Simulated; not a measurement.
# ZnSe (Stilleite, F-43m): from the cell to its phonons

Wanted: phonon frequencies of ZnSe (Stilleite, F-43m) and what follows from them.

Main program and level: unnamed code; DFT LDA, scalar-relativistic, plane waves, norm-conserving pseudopotentials.

## Step 1: Set-up

Symmetry: F-43m, No. 216, cubic system. The conventional cell has a = 5.668 Å, b = 5.668 Å, c = 5.668 Å, α = 90.00°, β = 90.00°, γ = 90.00°. Zn has 4 Se at 2.45 Å nearest. Se has 4 Zn at 2.45 Å nearest. Farther neighbours and most contacts between anions are not listed.

## Step 2: Bringing the structure to rest

The cell and atoms are relaxed, since residual forces and stress would shift the frequencies.

Contents of input.yaml:

```yaml
crystal:
  lattice:
    - [0.0, 2.8338, 2.8338]
    - [2.8338, 0.0, 2.8338]
    - [2.8338, 2.8338, 0.0]
  atoms:
    - { symbol: Zn, position: [0.0, 0.0, 0.0] }
    - { symbol: Se, position: [0.25, 0.25, 0.25] }
kpoints:
  mp_grid: { grid: [8, 8, 8] }
hamiltonian:
  xc: lda
  pseudopotentials: { kind: nc }
scf:
  occupations: { method: gaussian, width: 0.02 }
output:
  forces: true
  stress: true
  eigenvalues: true
relax:
  adjacent_minimum: "off"
  f_tol: 0.005
  max_steps: 80
  cell: { stress_tol: 0.05 }
```

Run with:

```console
$ dft run input.yaml --threads 4 --pin off --max-ram 7168MiB --backend cpu --events-out ev --progress --plain --runs-dir out
```

Numbers of over 12 decimals in the logs are rounded to 6 here.

The log of the run:

```text
Engine: dft, aarch64-unknown-linux-gnu
Pseudopotentials: kind: nc
Pseudopotential: Zn, nc, valence charge 20, recommended cutoff 1142.878222 eV (normal), Zn.nc.paw (PseudoDojo's, or run here from an input of PseudoDojo's: the run reads no file of this project's for it)
Pseudopotential: Se, nc, valence charge 16, recommended cutoff 1170.089609 eV (normal), Se.nc.paw (PseudoDojo's, or run here from an input of PseudoDojo's: the run reads no file of this project's for it)
Functional definition: SPW92
  exchange = slater_x
  correlation = pw_c
Crystal: 2 atoms, lattice volume = 45.513 Å³
Basis set: ecut = 1170.089609 eV, 4111 PW (Γ)
Bands: 22, of which v1, the nominal top of the filled ones, is band 18 counted from 1 (17 counted from 0)
Symmetry: 24 space group operations
Space group: F-43m (ITA 216), of the structure as read, at distance tolerance 3.6e-5 Å
k-points: 29 of 512 (time reversal used)
Non-local potential: Zn, projectors of the file, l = 0: 2, l = 1: 2, l = 2: 2
Non-local potential: Se, projectors of the file, l = 0: 2, l = 1: 2, l = 2: 2
Initial density: superposition of atomic densities (chi_scale 0.1, normalization cell, long waves kept (reshape's long-wave potential 0.00 eV rms))
Initial wavefunctions: pseudopotential atomic-orbital guess
Functional: x = slater, c = lda
SCF iter   1: F=—  HF=-8985.126598 eV  |F-HF|=—  |Δ(HF+E_count)|=         —  Δρ=9.33e-2  dr2=3.25e0  ethr=3.10e-3  ⟨swp⟩=6.1  Hψ=3017  notcnv=0
preconditioner: auto → none  [insulator: Δε(μ)=0.661 eV  Ē_g=13.183 eV  σ=0.020 eV  W_gap=1.00  n_scr=14 (ndim 8)  ℏωp=23.4 eV  f_vac=0.133  D(μ)=0.00/eV (n_scr^D=0)  ε∞_Penn≈4.1]
SCF iter   2: F=—  HF=-8984.001893 eV  |F-HF|=—  |Δ(HF+E_count)|=    1.12e0  Δρ=3.34e-2  dr2=3.63e-1  ethr=3.10e-3  ⟨swp⟩=3.2  Hψ=1735  notcnv=0
SCF iter   3: F=—  HF=-8983.886713 eV  |F-HF|=—  |Δ(HF+E_count)|=   1.15e-1  Δρ=1.06e-2  dr2=2.26e-2  ethr=1.01e-3  ⟨swp⟩=3.0  Hψ=1222  notcnv=0
SCF iter   4: F=—  HF=-8983.879638 eV  |F-HF|=—  |Δ(HF+E_count)|=   7.07e-3  Δρ=3.15e-3  dr2=2.11e-3  ethr=6.28e-5  ⟨swp⟩=2.1  Hψ=1257  notcnv=0
SCF iter   5: F=—  HF=-8983.878855 eV  |F-HF|=—  |Δ(HF+E_count)|=   7.83e-4  Δρ=7.05e-4  dr2=6.91e-5  ethr=5.85e-6  ⟨swp⟩=2.1  Hψ=1147  notcnv=0
SCF iter   6: F=—  HF=-8983.878621 eV  |F-HF|=—  |Δ(HF+E_count)|=   2.34e-4  Δρ=1.48e-4  dr2=4.98e-6  ethr=1.92e-7  ⟨swp⟩=3.0  Hψ=1172  notcnv=0
SCF iter   7: F=—  HF=-8983.878620 eV  |F-HF|=—  |Δ(HF+E_count)|=   1.52e-6  Δρ=3.19e-5  dr2=2.49e-7  ethr=1.38e-8  ⟨swp⟩=2.0  Hψ=792  notcnv=0
SCF iter   8: F=-8983.878620 eV  HF=-8983.878620 eV  |F-HF|=3.18e-10  |Δ(HF+E_count)|=   7.24e-8  Δρ=1.96e-6  dr2=6.87e-10  ethr=2.78e-10  ⟨swp⟩=6.0  Hψ=2793  notcnv=0
SCF 1 converged in 8 iterations: F = -8983.878620 eV  dr2 = 6.87e-10
relax step   1: F+E_penalty+E_count = -8983.87861956 eV  Δ(F+E_penalty+E_count) = +0.000e0 eV  max|allowed force component| = 3.516e-16 eV/Å  Δτ_max = 0.0000 Å  P = -3.422 GPa  Ω = 45.513 Å³  (8 SCF iters, dr2 threshold 1.00e-7 eV, accepted)
Crystal: 2 atoms, lattice volume = 43.667 Å³
Basis set: ecut = 1170.089609 eV, 3943 PW (Γ)
Initial density: handed on by an earlier stage of this run
Initial wavefunctions: those handed on with the density
iter 1 solved again at ethr=8.58e-6 eV; its pass at ethr=3.10e-3 eV (dr2=3.09e-3 eV) is discarded
SCF iter   1: F=—  HF=-8983.905144 eV  |F-HF|=—  |Δ(HF+E_count)|=         —  Δρ=2.10e-3  dr2=2.45e-3  ethr=8.58e-6  ⟨swp⟩=2.3  Hψ=4078  notcnv=0
preconditioner: auto → none  [insulator: Δε(μ)=1.189 eV  Ē_g=12.108 eV  σ=0.020 eV  W_gap=1.00  n_scr=14 (ndim 8)  ℏωp=23.8 eV  f_vac=0.156  D(μ)=0.00/eV (n_scr^D=0)  ε∞_Penn≈4.9]
SCF iter   2: F=—  HF=-8983.904331 eV  |F-HF|=—  |Δ(HF+E_count)|=   8.12e-4  Δρ=1.22e-3  dr2=3.23e-4  ethr=6.80e-6  ⟨swp⟩=2.2  Hψ=1020  notcnv=0
SCF iter   3: F=—  HF=-8983.904259 eV  |F-HF|=—  |Δ(HF+E_count)|=   7.27e-5  Δρ=3.84e-4  dr2=4.44e-5  ethr=8.97e-7  ⟨swp⟩=2.0  Hψ=1077  notcnv=0
SCF iter   4: F=—  HF=-8983.904043 eV  |F-HF|=—  |Δ(HF+E_count)|=   2.15e-4  Δρ=1.54e-4  dr2=5.32e-6  ethr=1.23e-7  ⟨swp⟩=2.7  Hψ=894  notcnv=0
SCF iter   5: F=-8983.904042 eV  HF=-8983.904042 eV  |F-HF|=2.09e-8  |Δ(HF+E_count)|=   1.39e-6  Δρ=3.64e-5  dr2=1.98e-7  ethr=5.56e-10  ⟨swp⟩=4.9  Hψ=3285  notcnv=0
SCF 2 converged in 5 iterations: F = -8983.904042 eV  dr2 = 1.98e-7
relax step   2: F+E_penalty+E_count = -8983.90404172 eV  Δ(F+E_penalty+E_count) = -2.542e-2 eV  max|allowed force component| = 1.064e-16 eV/Å  Δτ_max = 0.0000 Å  P = -0.871 GPa  Ω = 43.667 Å³  energy of the carried Pulay correction = +1.024e-4 eV  (5 SCF iters, dr2 threshold 2.00e-7 eV, accepted)
Crystal: 2 atoms, lattice volume = 43.070 Å³
Basis set: ecut = 1170.089609 eV, 3839 PW (Γ)
iter 1 solved again at ethr=1.20e-6 eV; its pass at ethr=3.10e-3 eV (dr2=4.33e-4 eV) is discarded
SCF iter   1: F=—  HF=-8983.905847 eV  |F-HF|=—  |Δ(HF+E_count)|=         —  Δρ=7.27e-4  dr2=2.73e-4  ethr=1.20e-6  ⟨swp⟩=2.4  Hψ=3951  notcnv=0
preconditioner: auto → none  [insulator: Δε(μ)=1.252 eV  Ē_g=12.158 eV  σ=0.020 eV  W_gap=1.00  n_scr=14 (ndim 8)  ℏωp=24.0 eV  f_vac=0.155  D(μ)=0.00/eV (n_scr^D=0)  ε∞_Penn≈4.9]
SCF iter   2: F=—  HF=-8983.905756 eV  |F-HF|=—  |Δ(HF+E_count)|=   9.14e-5  Δρ=4.16e-4  dr2=3.78e-5  ethr=7.57e-7  ⟨swp⟩=2.0  Hψ=899  notcnv=0
SCF iter   3: F=—  HF=-8983.905553 eV  |F-HF|=—  |Δ(HF+E_count)|=   2.03e-4  Δρ=1.38e-4  dr2=5.50e-6  ethr=1.05e-7  ⟨swp⟩=2.0  Hψ=1077  notcnv=0
SCF iter   4: F=-8983.905552 eV  HF=-8983.905552 eV  |F-HF|=3.26e-8  |Δ(HF+E_count)|=   1.38e-6  Δρ=2.94e-5  dr2=1.22e-7  ethr=5.56e-10  ⟨swp⟩=5.0  Hψ=3355  notcnv=0
SCF 3 converged in 4 iterations: F = -8983.905552 eV  dr2 = 1.22e-7
relax step   3: F+E_penalty+E_count = -8983.90555194 eV  Δ(F+E_penalty+E_count) = -1.510e-3 eV  max|allowed force component| = 9.483e-17 eV/Å  Δτ_max = 0.0000 Å  P = +0.091 GPa  Ω = 43.070 Å³  energy of the carried Pulay correction = +1.364e-4 eV  (4 SCF iters, dr2 threshold 2.00e-7 eV, accepted)
[...]
relax step   4: F+E_penalty+E_count = -8983.90556417 eV  Δ(F+E_penalty+E_count) = -1.224e-5 eV  max|allowed force component| = 5.089e-17 eV/Å  Δτ_max = 0.0000 Å  P = -0.002 GPa  Ω = 43.125 Å³  energy of the carried Pulay correction = +1.332e-4 eV  (4 SCF iters, dr2 threshold 2.06e-8 eV, accepted)
Initial wavefunctions: pseudopotential atomic-orbital guess (no wavefunctions were taken with the density)
iter 1 solved again at ethr=1.63e-7 eV; its pass at ethr=3.10e-3 eV (dr2=5.87e-5 eV) is discarded
SCF iter   1: F=—  HF=-8983.905269 eV  |F-HF|=—  |Δ(HF+E_count)|=         —  Δρ=3.99e-5  dr2=3.94e-8  ethr=1.63e-7  ⟨swp⟩=4.1  Hψ=5100  notcnv=0
preconditioner: auto → none  [insulator: Δε(μ)=1.249 eV  Ē_g=12.141 eV  σ=0.020 eV  W_gap=1.00  n_scr=14 (ndim 8)  ℏωp=24.0 eV  f_vac=0.157  D(μ)=0.00/eV (n_scr^D=0)  ε∞_Penn≈4.9]
SCF iter   2: F=—  HF=-8983.905454 eV  |F-HF|=—  |Δ(HF+E_count)|=   1.85e-4  Δρ=1.89e-5  dr2=7.17e-9  ethr=1.10e-10  ⟨swp⟩=2.6  Hψ=1219  notcnv=0
SCF iter   3: F=—  HF=-8983.905454 eV  |F-HF|=—  |Δ(HF+E_count)|=   3.87e-9  Δρ=1.91e-6  dr2=8.85e-11  ethr=1.99e-11  ⟨swp⟩=2.0  Hψ=684  notcnv=0
SCF iter   4: F=-8983.905454 eV  HF=-8983.905454 eV  |F-HF|=3.64e-12  |Δ(HF+E_count)|=  5.82e-11  Δρ=1.98e-7  dr2=8.07e-12  ethr=1.00e-12  ⟨swp⟩=7.9  Hψ=3486  notcnv=0
SCF 5 converged in 4 iterations: F = -8983.905454 eV  dr2 = 8.07e-12
relax step   5: F+E_penalty+E_count = -8983.90545385 eV  Δ(F+E_penalty+E_count) = +1.103e-4 eV  max|allowed force component| = 7.401e-17 eV/Å  Δτ_max = 0.0000 Å  P = -0.002 GPa  Ω = 43.125 Å³  stress off target by 1.66e-3 GPa  SCF on the basis re-selected at this cell (its energy is not comparable with the rows above)  (4 SCF iters)
basis re-selected at this cell: Δ(F+E_penalty+E_count) = +1.103e-4 eV, ΔP = +0.000 GPa vs the last step (what re-selecting the basis moved, of the pressure what is left beyond the Pulay correction that the steps carried, after the strain that the cell walked since its last selection, with what the two solves' SCF thresholds leave and, on support functions, any second-order correction that the steps lacked; it is no m [...]
SCF converged after 4 iterations
Free energy (F): -8983.905454 eV
Harris-Foulkes:  -8983.905454 eV  (|F-HF|=3.64e-12)
Internal energy: -8983.905454 eV  (E = F + TS)
E sigma→0 (E₀):  -8983.905454 eV
Fermi energy:    9.540067 eV
--- Per-component energies (eV) ---
  E_band       = -983.097651
  E_kinetic    = 4639.621270
  E_local      = -8464.252877  (includes V_loc(G=0)·N_el)
  E_nonlocal   = -2692.359577
  E_hartree    = 3339.500971
  E_xc         = -1252.564276
  E_vxc        = -1145.108425  (∫ρ·V_xc dr)
  E_ewald      = -4553.850965
  E_smearing   = -0.000000  (= −TS)
  E_closure    = -0.000000  (closes the sum)
  Σ components = -8983.905454   (vs F -8983.905454, Δ=0.00e0)
--- Forces (eV/Å), atoms counted from 1 ---
  atom   1  Zn     0.00000000    -0.00000000    -0.00000000
  atom   2  Se     0.00000000     0.00000000     0.00000000
  max |Σ_I F_I| component: 9.25e-17 eV/Å
--- Stress (GPa, compression-positive) ---
       -0.001659      -0.000000      -0.000000
       -0.000000      -0.001659       0.000000
        0.000000       0.000000      -0.001659
  P = ⅓ Tr σ = -0.0017 GPa (-0.017 kbar)
--- Band table (eV; the first three rows and the last of 29) ---
  k-point 0: bands = [... 14 lower, 2.4732, 8.9152, 8.9152, 8.9152, 10.1646, 14.6175, 14.6175, 14.6175]
  k-point 1: bands = [... 14 lower, 2.4714, 7.5007, 8.7457, 8.7457, 11.1912, 14.5712, 14.8910, 14.8910]
  k-point 2: bands = [... 14 lower, 2.4729, 5.6615, 8.3875, 8.3875, 11.6109, 15.2877, 15.2877, 15.4774]
  k-point 28: bands = [... 14 lower, 2.8186, 3.9001, 5.8922, 5.9594, 14.2674, 14.6104, 15.8515, 16.4819]
--- Relaxed structure (4 steps of the walk, 4 accepted, 1 SCFs on fresh bases) ---
  F+E_penalty+E_count = -8983.90545385 eV   max|allowed force component| = 7.401e-17 eV/Å   (the final SCF, on the basis selected at the relaxed cell)
  cell:  # Å, volume = 43.1254 Å³
    - [0, 2.783349, 2.783349]
    - [2.783349, 0, 2.783349]
    - [2.783349, 2.783349, 0]
  atoms:
    - { symbol: Zn, position: [0, 0, 0] }
    - { symbol: Se, position: [0.25, 0.25, 0.25] }
```

It took 27 s on 4 threads of Arm Neoverse N1, shared host; peak memory 0.42 GiB; 83 s of CPU time.

Relaxation path:

```csv
step,energy less that of the first step (eV),largest force component (eV/Å),pressure (GPa),volume (Å³)
1,0.0000,0.0000,-3.42,45.51
2,-0.0254,0.0000,-0.87,43.67
3,-0.0269,0.0000,0.09,43.07
4,-0.0269,0.0000,0.00,43.13
5*,-0.0268,0.0000,0.00,43.13
```

Relaxation steps marked * repeat the geometry before them on a plane-wave basis chosen anew for their cell, so energy and pressure can jump there.

The run keeps the 24 symmetry operations that it works with, so distortions that break them were not tested.

```csv
"conventional cell, symmetrised",before,after,change
a (Å),5.668,5.567,-1.8 %
b (Å),5.668,5.567,-1.8 %
c (Å),5.668,5.567,-1.8 %
volume (Å³/atom),22.76,21.56,-5.2 %
```

The relaxed structure:

```xyz
2
Lattice="0.0000 2.7833 2.7833 2.7833 0.0000 2.7833 2.7833 2.7833 0.0000" Properties=species:S:1:pos:R:3 pbc="T T T"
Zn    0.0000    0.0000    0.0000
Se    1.3917    1.3917    1.3917
```

This step gave:

```yaml
pressure: -0.001659 GPa
gap_on_the_k_mesh: 1.249 eV
volume_per_atom: 21.56 Å³
direct_gap_on_mesh: 1.249 eV
```

In this step the volume went from 22.76 to 21.56 Å³/atom.

## Step 3: Relaxing to small forces for the phonons

Phonons need a cell at rest on their own settings, so the relaxation is repeated with tight tolerances on forces and stress on the k mesh and occupations of the first response run.

input.yaml, the sections that differ from step 2:

```yaml
crystal:
  lattice:
    - [0.0, 2.7833494746, 2.7833494746]
    - [2.7833494746, 0.0, 2.7833494746]
    - [2.7833494746, 2.7833494746, 0.0]
  atoms:
    - { symbol: Zn, position: [0.0, 0.0, 0.0] }
    - { symbol: Se, position: [0.25, 0.25, 0.25] }
scf:
  occupations: { method: fixed }
relax:
  adjacent_minimum: "off"
  f_tol: 0.001
  max_steps: 60
  cell: { stress_tol: 0.01 }
# kpoints, hamiltonian, output: as in step 2
```

The log of the run:

```text
[...]
Crystal: 2 atoms, lattice volume = 43.125 Å³
Basis set: ecut = 1170.089609 eV, 3839 PW (Γ)
Bands: 22, of which v1, the nominal top of the filled ones, is band 18 counted from 1 (17 counted from 0)
Symmetry: 24 space group operations
[...]
k-points: 29 of 512 (time reversal used)
[...]
k-point 28: bands = [... 14 lower, 2.8186, 3.9001, 5.8922, 5.9594, 14.2674, 14.6104, 15.8515, 16.4819]
--- Relaxed structure (1 steps of the walk, 1 accepted, 1 SCFs on fresh bases) ---
[...]
cell:  # Å, volume = 43.1254 Å³
    - [0.0, 2.7833494746, 2.7833494746]
    - [2.7833494746, 0.0, 2.7833494746]
    - [2.7833494746, 2.7833494746, 0.0]
  atoms:
    - { symbol: Zn, position: [0.0, 0.0, 0.0] }
    - { symbol: Se, position: [0.25, 0.25, 0.25] }
[key lines of the parts left out:]
SCF converged after 6 iterations
Free energy (F): -8983.905454 eV
Fermi energy:    8.915197 eV
P = ⅓ Tr σ = -0.0017 GPa (-0.017 kbar)
```

It took 11 s on 4 threads; peak memory 0.4 GiB.

Little changed from the start: no atom moved by 0.005 Å and no cell edge by 0.1 %.

Numbers from this step:

| Quantity | Value |
| --- | --- |
| pressure | -0.001654 GPa |

The forces vanish by symmetry and the pressure is -0.002 GPa, within the tolerances set. The cell now holds 21.56 Å³/atom.

(Part 1 of 3 ends here.)

[Logs are printed without paths, hosts, clocks, repeated set-up lines and the standing remarks that a program may print on its own settings, such as how far it seeks lower states.]

[Hosts, paths, dates, database ids (printed as entryN), source tags and the programs' standing remarks are cut or masked in the printed files.]
